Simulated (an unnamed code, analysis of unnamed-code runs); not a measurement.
## hole on Br: energy with the carrier kept on the first site against fraction of the hop, fitted and tested on a withheld row

System: hole on Br, 16 Cs, 16 Ca and 48 Br in the cell. Cell as run: a = 15.946, b = 15.946, c = 15.946 Å, angles 60.0, 60.0, 60.0°, 80 atoms. From the study “Can an added hole hop between Br atoms in CsCaBr3 (Pm-3m)?”.

Method: energies of the points on the straight line between the two relaxed structures, PBEsol+U (Br p 8.0 eV); PAW set soft_1 (analysis of the unnamed code runs 0.2.0). Settings shared by all rows: cutoff 420 eV, 1×1×1 k-mesh, smearing width 0.01 eV. The cell carries charge +1 in a uniform background. The top lies between computed points: the barrier is read where straight lines through the two branches cross, near a fraction of 0.51. A straight line need not be the lowest path, so the true barrier at this U can be lower, or higher if the ends can still break their symmetry. Limits: gap and trapping depend on the U chosen (Br p 8.0 eV); spin–orbit coupling, which can matter with heavy atoms, is left out.

Atoms on the straight line between the two relaxed structures; the second site's minimum lies at 0.001 eV.

The table, with one value held back:

| fraction of the hop | energy with the carrier kept on the first site (eV) |
| --- | --- |
| 0 | 0.0000 |
| 0.125 | 0.0306 |
| 0.25 | 0.1162 |
| 0.375 | ? |
| 0.5 | 0.4224 |
| 0.625 | 0.6364 |

What energy with the carrier kept on the first site should the row at fraction of the hop = 0.375 hold? Fit a suitable law to the other rows.

**Law.** A carrier kept on its first site sees a nearly harmonic surface as the atoms move towards the structure of the second site, so its energy rises as λ x² from the minimum, with a cubic term for anharmonicity. In symbols, E = c2 x² + c3 x³, with energy with the carrier kept on the first site in eV.

**Fit.** Least squares on 4 rows gives c2 = 1.96814 and c3 = -0.545022.

| fraction of the hop | computed | fit | computed − fit |
| --- | --- | --- | --- |
| 0.125 | 0.0306 | 0.02969 | 0.00091 |
| 0.25 | 0.1162 | 0.11449 | 0.00171 |
| 0.5 | 0.4224 | 0.42391 | -0.00151 |
| 0.625 | 0.6364 | 0.63574 | 0.00066 |

Carried on to x = 1 the fit gives c2 + c3 = 1.42 eV, an estimate of the reorganisation energy beyond the rows computed; at x = 1/2 it gives 0.424 eV.

**Prediction.** At fraction of the hop = 0.375 the law predicts 0.24803 eV. The computed value is 0.2485 eV, 0.00047 above the prediction (0.2 % of it). The row lies between fitted rows, so this is an interpolation. The miss is smaller than the rms residual of the fit, 0.00127.

Measured cost of this study's runs, whether or not they are used above (unnamed code, CsCaBr3, 80 atoms, k-mesh 1×1×1, cutoff 420 eV), all on 8 threads of Arm Neoverse V2, shared host:

| run | level | charge | runs | wall time |
| --- | --- | --- | --- | --- |
| relaxation of atoms | PBEsol+U | 0 | 1 | 66 s |
| relaxation of atoms | PBEsol+U, spin-polarised | +1 | 2 | 30 min each |
| SCF, from a saved state | PBEsol+U, spin-polarised | +1 | 10 | 56 s to 2.5 min each |
| SCF | PBEsol+U, spin-polarised | +1 | 1 | 5.9 min |

Each time is that of one step. Some steps read the files of earlier runs, which need not all be listed here.

[Hosts, paths, dates, database ids (printed as entryN), source tags and the programs' standing remarks are cut or masked in the printed files.]
